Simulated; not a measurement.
## Band gap of GaS (layers cut from the bulk crystal) from density functionals to GW

What gap does each level of theory give for GaS (layers cut from the bulk crystal), and in what time?

Program: an electronic-structure code. Level of theory: density functionals, hybrids and G0W0, plane waves, PAW. Results are calculated unless marked as measured.

This is a report of a sequence of runs, with most program output left out.

## 1. The starting structure

The cell holds 8 atoms: 4 S and 4 Ga. Its edges and angles: a = 3.593 Å, b = 3.593 Å, c = 47.900 Å, α = 90.0°, β = 90.0°, γ = 120.0°. It derives from GaS. Regions: layer 1, 4 atoms (2 S and 2 Ga); layer 2, 4 atoms (2 S and 2 Ga). Vacuum lies along c.

The structure was relaxed with PBE-D3(BJ). At the settings of the band run the largest force is still 0.08 eV/Å. The runs that relaxed it are not among those shown. The Coulomb interaction is cut off across the vacuum.

The logs state that the PAW files were generated under PBE.

## 2. PBE on the 6×6×1 mesh

Levels along a band path and on the mesh show where this functional puts the band edges.

This step: DFT, PBE, plane waves, PAW; PAW set soft_1.

input.yaml reads:

```yaml
crystal:
  lattice:
    - [3.5926900727, 0.0, 0.0]
    - [-1.7963450364, 3.1113608709, 0.0]
    - [0.0, 0.0, 47.9]
  atoms:
    - { symbol: S, position: [0.6666666667, 0.3333333333, 0.3709528429] }
    - { symbol: Ga, position: [0.3333333333, 0.6666666667, 0.3937448396] }
    - { symbol: Ga, position: [0.3333333333, 0.6666666667, 0.4448805094] }
    - { symbol: S, position: [0.6666666667, 0.3333333333, 0.4675880382] }
    - { symbol: S, position: [0.3333333333, 0.6666666667, 0.5324119618] }
    - { symbol: Ga, position: [0.6666666667, 0.3333333333, 0.5551194906] }
    - { symbol: Ga, position: [0.6666666667, 0.3333333333, 0.6062551604] }
    - { symbol: S, position: [0.3333333333, 0.6666666667, 0.6290471571] }
  periodic: [true, true, false]
kpoints:
  mp_grid: { grid: [6, 6, 1] }
  band_path:
    path:
      - [0, 0, 0]
      - [0.5, 0, 0]
      - [0.3333333333333, 0.3333333333333, 0]
      - [0, 0, 0]
    npoints: 10
hamiltonian:
  xc: pbe
  pseudopotentials: { kind: paw, paw: { folder: soft_1 } }
scf:
  occupations: { method: fermi_dirac, width: 0.02 }
  n_extra_bands: 6
output:
  eigenvalues: true
  forces: true
  stress: true
  write_density: true
  write_potential: true
  elf: true
  volumetric_format: npy
```

Started as:

```console
dft run input.yaml --threads 4 --pin off --max-ram 17510MiB --backend cpu --events-out ev --progress --plain --runs-dir out
```

It took 9.1 s on 4 threads of Arm Neoverse V2, shared host; peak memory 1 GiB.

Numbers from this step:

```
filled bands                    : 38
gap                             : 2.079 eV
valence top at                  : k = (0.100, 0.000, 0.000)
conduction bottom at            : M
least direct gap                : 2.195 eV
cell height                     : 47.90 Å
thickness between outer atoms   : 12.36 Å
ionisation potential (top face) : 5.947 eV
electron affinity (top face)    : 3.868 eV
```

Over mesh and path the gap is 2.079 eV, from k = (0.100, 0.000, 0.000) to k = (0.500, 0.000, 0.000). The least direct gap found is 2.195 eV, at k = Γ. On the 6×6×1 mesh alone the same run gives 2.108 eV, so that mesh misses an edge of PBE: 2.108 − 2.079 = +0.029 eV. The program's warnings for this run: xc potential rough in thin density.

## 3. PBE+SOC on the 6×6×1 mesh

This run has two-component orbitals with spin-orbit coupling.

This step: DFT, PBE with spin-orbit coupling, plane waves, PAW; PAW set soft_1.

Changes to input.yaml since step 2:

```diff
@@ -19,13 +19,16 @@
     path:
-      - [0, 0, 0]
-      - [0.5, 0, 0]
-      - [0.3333333333333, 0.3333333333333, 0]
-      - [0, 0, 0]
-    npoints: 10
+      - [0.0, 0.0, 0.0]
+      - [0.5, 0.0, 0.0]
+      - [0.3333333333, 0.3333333333, 0.0]
+      - [0.1, 0.0, 0.0]
+    npoints: 1
 hamiltonian:
   xc: pbe
-  pseudopotentials: { kind: paw, paw: { folder: soft_1 } }
+  pseudopotentials: { kind: paw_fr, paw: { folder: soft_1 } }
 scf:
-  occupations: { method: fermi_dirac, width: 0.02 }
-  n_extra_bands: 6
+  occupations: { method: fixed }
+  n_extra_bands: 12
+magnetization:
+  noncollinear: true
+  spin_orbit: true
 output:
```

It took 49 s on 4 threads; peak memory 2.9 GiB; 3.2 min of CPU time.

This step gave:

| Item | Value |
| --- | --- |
| gap | 2.078 eV |
| valence top at | k = (0.100, 0.000, 0.000) |
| conduction bottom at | M |
| least direct gap | 2.194 eV |
| cell height | 47.90 Å |
| thickness between outer atoms | 12.36 Å |
| ionisation potential (top face) | 5.946 eV |
| electron affinity (top face) | 3.868 eV |

Over mesh and listed points the gap is 2.078 eV, from k = (0.100, 0.000, 0.000) to k = (0.500, 0.000, 0.000). The least direct gap found is 2.194 eV, at k = Γ. On the 6×6×1 mesh alone the same run gives 2.106 eV, so that mesh misses an edge of PBE+SOC: 2.106 − 2.078 = +0.028 eV. PBE+SOC against PBE: 2.078 − 2.079 = −0.001 eV, with the same mesh, set of files (read in its fully relativistic form for the spin-orbit run) and cutoff, and both edges at the same k points. The spin-orbit run sees mesh and listed points alone, so its gap is an upper bound: the coupling can move an edge off these points, and the change over the zone, its sign included where it is small, is not known. The program's warnings for this run: xc potential rough in thin density.

## 4. HSE06 on the 6×6×1 mesh

HSE06 mixes in a quarter of exact exchange at short range.

This step: DFT, HSE06, plane waves, PAW; PAW set soft_1.

Changes to input.yaml since step 3:

```diff
@@ -25,17 +25,8 @@
 hamiltonian:
-  xc: pbe
-  pseudopotentials: { kind: paw_fr, paw: { folder: soft_1 } }
+  xc: hse06
+  pseudopotentials: { kind: paw, paw: { folder: soft_1 } }
 scf:
   occupations: { method: fixed }
-  n_extra_bands: 12
-magnetization:
-  noncollinear: true
-  spin_orbit: true
+  n_extra_bands: 6
 output:
   eigenvalues: true
-  forces: true
-  stress: true
-  write_density: true
-  write_potential: true
-  elf: true
-  volumetric_format: npy
```

The job ended after 3.1 min (4 threads; peak memory 9.4 GiB).

Numbers from this step:

| Property | Result |
| --- | --- |
| gap | 2.805 eV |
| valence top at | k = (0.100, 0.000, 0.000) |
| conduction bottom at | M |
| least direct gap | 3.188 eV |
| ionisation potential (top face) | 6.528 eV |
| electron affinity (top face) | 3.724 eV |
| exact-exchange fraction | 0.25 |

Over mesh and listed points the gap is 2.805 eV, from k = (0.100, 0.000, 0.000) to k = (0.500, 0.000, 0.000). The least direct gap found is 3.188 eV, at k = Γ. On the 6×6×1 mesh alone the same run gives 2.819 eV, so that mesh misses an edge of HSE06: 2.819 − 2.805 = +0.014 eV. HSE06 against PBE: 2.805 − 2.079 = +0.726 eV, with the same mesh, files and cutoff, and both edges at the same k points.

## 5. G0W0@PBE, 6×6×1 mesh, 429 empty bands, screening to 50 eV, PAW set soft_1 files

G0W0 replaces the xc potential by a self-energy built once from the orbitals of the start. Levels are corrected in the window of bands that the input names, at points of the mesh.

This step: G0W0 on PBE, plane waves, PAW; PAW set soft_1.

Changes to input.yaml since step 4:

```diff
@@ -17,11 +17,4 @@
   mp_grid: { grid: [6, 6, 1] }
-  band_path:
-    path:
-      - [0.0, 0.0, 0.0]
-      - [0.5, 0.0, 0.0]
-      - [0.3333333333, 0.3333333333, 0.0]
-      - [0.1, 0.0, 0.0]
-    npoints: 1
 hamiltonian:
-  xc: hse06
+  xc: pbe
   pseudopotentials: { kind: paw, paw: { folder: soft_1 } }
@@ -29,4 +22,8 @@
   occupations: { method: fixed }
-  n_extra_bands: 6
-output:
-  eigenvalues: true
+  convergence: { dr2_threshold: 1.0e-10 }
+gw:
+  n_empty_bands: 429
+  ecut_chi: 50.0
+  qp_bands: [v2, c2]
+  qp_kpoints: band_edges
+  screening: { model: contour_deformation }
```

Elapsed: 4.3 min, on 4 threads; peak memory 3.8 GiB.

Numbers from this step:

```
bands summed                                    : 467
plane waves in the screening matrix             : 415
G0W0 gap over the corrected points              : 3.025 eV
k of the valence top                            : 0, 0, 0
k of the conduction bottom                      : 0, -0.5, 0
starting gap on the mesh                        : 2.108 eV
Z at the valence top                            : 0.7666
Z at the conduction bottom                      : 0.7904
least direct G0W0 gap over the corrected points : 3.517 eV
```

Over all 7 irreducible mesh points the G0W0 gap is 3.025 eV, from k = Γ to k = (0.000, -0.500, 0.000). The PBE gap of this run on the mesh is 2.108 eV. The two states that bound the G0W0 gap lie that far apart at the start, so the correction of the gap is 3.025 − 2.108 = +0.917 eV.

## 6. Gap and time by level

Each gap is the least one over the points named; times are wall times on shared hosts, not benchmarks. A G0W0 time includes the run's own self-consistent start. Runs with listed points see these and the mesh alone, so an edge that moves elsewhere is missed. Rows marked * are further runs, not shown as steps, whose inputs differ from the G0W0 step on the same start in the columns given; solver thresholds can differ too. Symmetry makes (0.500, 0.000, 0.000) and (0.000, -0.500, 0.000) one point.

| level | mesh | files, cutoff | bands summed, screening | points | gap (eV) | valence top | conduction bottom | least direct gap (eV) | time |
| --- | --- | --- | --- | --- | --- | --- | --- | --- | --- |
| PBE | 6×6×1 | soft_1 PAW, 420 eV | - | mesh and path | 2.079 | (0.100, 0.000, 0.000) | (0.500, 0.000, 0.000) | 2.195 | 9.1 s |
| PBE+SOC | 6×6×1 | soft_1 PAW, 420 eV | - | mesh and listed points | 2.078 | (0.100, 0.000, 0.000) | (0.500, 0.000, 0.000) | 2.194 | 49 s |
| HSE06 | 6×6×1 | soft_1 PAW, 420 eV | - | mesh and listed points | 2.805 | (0.100, 0.000, 0.000) | (0.500, 0.000, 0.000) | 3.188 | 3.1 min |
| G0W0@PBE* | 6×6×1 | soft_1 PAW, 420 eV | 218, 28 eV | all 7 irreducible mesh points | 2.953 | Γ | (0.000, -0.500, 0.000) | 3.499 | 82 s |
| G0W0@PBE | 6×6×1 | soft_1 PAW, 420 eV | 467, 50 eV | all 7 irreducible mesh points | 3.025 | Γ | (0.000, -0.500, 0.000) | 3.517 | 4.3 min |

## 7. Outcome

* PBE, over mesh and path: 2.079 eV
* PBE+SOC, over mesh and listed points: 2.078 eV
* HSE06, over mesh and listed points: 2.805 eV
* G0W0@PBE (467 bands, 6×6×1), over all 7 irreducible mesh points: 3.025 eV
* known limits: finite bands, screening cutoff and k mesh; no spin-orbit coupling in G0W0; d shells not analysed; screening cutoff under 40 eV in some runs

In words: The rows run from 2.078 eV (PBE+SOC) to 3.025 eV (G0W0@PBE (467 bands, 6×6×1)). They differ in bands and screening cutoff of G0W0 and the points over which the gap was sought as well as in level, so only pairs that share these are like for like. PBE+SOC against PBE: 2.078 − 2.079 = −0.001 eV, with the same mesh, set of files (read in its fully relativistic form for the spin-orbit run) and cutoff, and both edges at the same k points. The spin-orbit run sees mesh and listed points alone, so its gap is an upper bound: the coupling can move an edge off these points, and the change over the zone, its sign included where it is small, is not known. HSE06 against PBE: 2.805 − 2.079 = +0.726 eV, with the same mesh, files and cutoff, and both edges at the same k points. G0W0@PBE (467 bands, 6×6×1) moves the gap of its own start on the mesh by 3.025 − 2.108 = +0.917 eV, between the same two levels. Over mesh and path, PBE puts the valence top at k = (0.100, 0.000, 0.000), where no G0W0 correction was computed. The G0W0 gap over the whole zone is therefore not known from this run; at its settings it can only be equal to or under the 3.025 eV found, and no correction is carried over from another point. For the start itself the gap is 2.079 eV over mesh and path and 2.108 eV on the mesh of the G0W0 run. What spin-orbit coupling does to the G0W0 levels was not computed, so no sum with the G0W0 gap is formed. For G0W0@PBE: from 218 bands and 28 eV to 467 bands and 50 eV the gap moves by 3.025 − 2.953 = +0.072 eV; bands and screening cutoff rise together, so their parts are not told apart. Two runs can't test a law of convergence, so the limit is not known. The G0W0 runs are scalar-relativistic. One-shot GW is known to converge slowly in bands for compounds with shallow d shells. The cell holds Ga; the filling of the d shell and its place against the gap were not analysed here. No pair of G0W0 runs that differ in the mesh alone is shown (6×6×1 is a supercell whose nearest images lie 22 Å apart), so the error from the mesh is not known here. G0W0 is shown with one set of atomic data (soft_1 PAW), so the error from the files is not known here. A screening cutoff under 40 eV is crude: G0W0@PBE with 218 bands at 28 eV.

[Paths, hosts, dates, memory and timing lines, banners, echoed tables and standing remarks are left out of the program output.]

[Logs are printed without paths, hosts, clocks, repeated set-up lines and the standing remarks that a program may print on its own settings, such as how far it seeks lower states.]

[Runs of the session that timed out or met a known fault of the program may be left out.]

[Cells called generated may have been cut or substituted from an entry of the Crystallography Open Database or the Materials Project.]

[Hosts, paths, dates, database ids (printed as entryN), source tags and the programs' standing remarks are cut or masked in the printed files.]
